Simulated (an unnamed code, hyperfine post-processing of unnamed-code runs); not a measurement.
# Reading the 17O spectrum of Mg6MnO8

Calculated values: DFT, PBEsol+U, plane-wave PAW, default files (PAW set soft_2), collinear spin, scalar-relativistic (unnamed code), contact and point-dipole shifts scaled to 340 K with Θ = 0 K (a pure Curie law); spin-only moments, above the ordering temperature.

```xyz
15
Lattice="-2.9550 2.9550 4.1782 2.9550 -2.9550 4.1782 2.9550 2.9550 -4.1782" Properties=species:S:1:pos:R:3 pbc="T T T"
Mn    0.0000    0.0000    0.0000
Mg   -1.4775    1.4775    2.0891
Mg    1.4775   -1.4775    2.0891
Mg    1.4775    1.4775   -2.0891
Mg    0.0000    2.9550    0.0000
Mg    2.9550    0.0000    0.0000
Mg    1.4775    1.4775    2.0891
O     1.6003   -1.6003    4.1782
O     1.6003    1.6003    4.1782
O     1.3548    1.3548    0.0000
O     0.0000    0.0000    6.4406
O     0.0000    0.0000    1.9158
O    -1.6003    1.6003    4.1782
O     0.0000    2.9550    2.0891
O     2.9550    0.0000    2.0891
```

17O MAS at 11.7 T (67.6 MHz), 62.5 kHz, 340 K; contact and dipolar shift alone, no orbital or quadrupolar part; lines under 1.5 % of the strongest are left out. Lines of the NMR spectrum (strongest = 100):

| position (ppm) | intensity |
| --- | --- |
| -2447.3 | 1.8 |
| -1522.2 | 14 |
| -597.1 | 94 |
| 328.0 | 100 |
| 1253.2 | 38 |
| 1796.1 | 95 |
| 2178.3 | 32 |
| 3103.4 | 6.3 |
| 4028.5 | 1.6 |

Q: Find the isotropic shifts among the lines and assign them to the O sites.

Sidebands are spaced by 925 ppm (the spinning rate over the resonance of 67.6 MHz). An isotropic line need not be the tallest: it is the area-weighted centre of its own family of sidebands, and the one that stays put when the rate is changed. Isotropic shifts: 328 ppm for atom 8 and the 5 atoms equivalent to it (bonded to 1 Mn at 1.92 Å), reduced anisotropy 2506 ppm; 1796 ppm for atom 14 and the 1 atom equivalent to it (no Mn within 3.2 Å), reduced anisotropy 0 ppm. The families' total areas stand as 3:1, which settles the match.

Measured cost: 12 s on 4 threads of Arm Neoverse V1, shared host (unnamed code, SCF and fields at the nuclei, PBEsol+U, spin-polarised, Mg6MnO8, 15 atoms, k-mesh 5×5×5, cutoff 420 eV).

[Logs are printed without paths, hosts, clocks, repeated set-up lines and the standing remarks that a program may print on its own settings, such as how far it seeks lower states.]

[Hosts, paths, dates, database ids (printed as entryN), source tags and the programs' standing remarks are cut or masked in the printed files.]
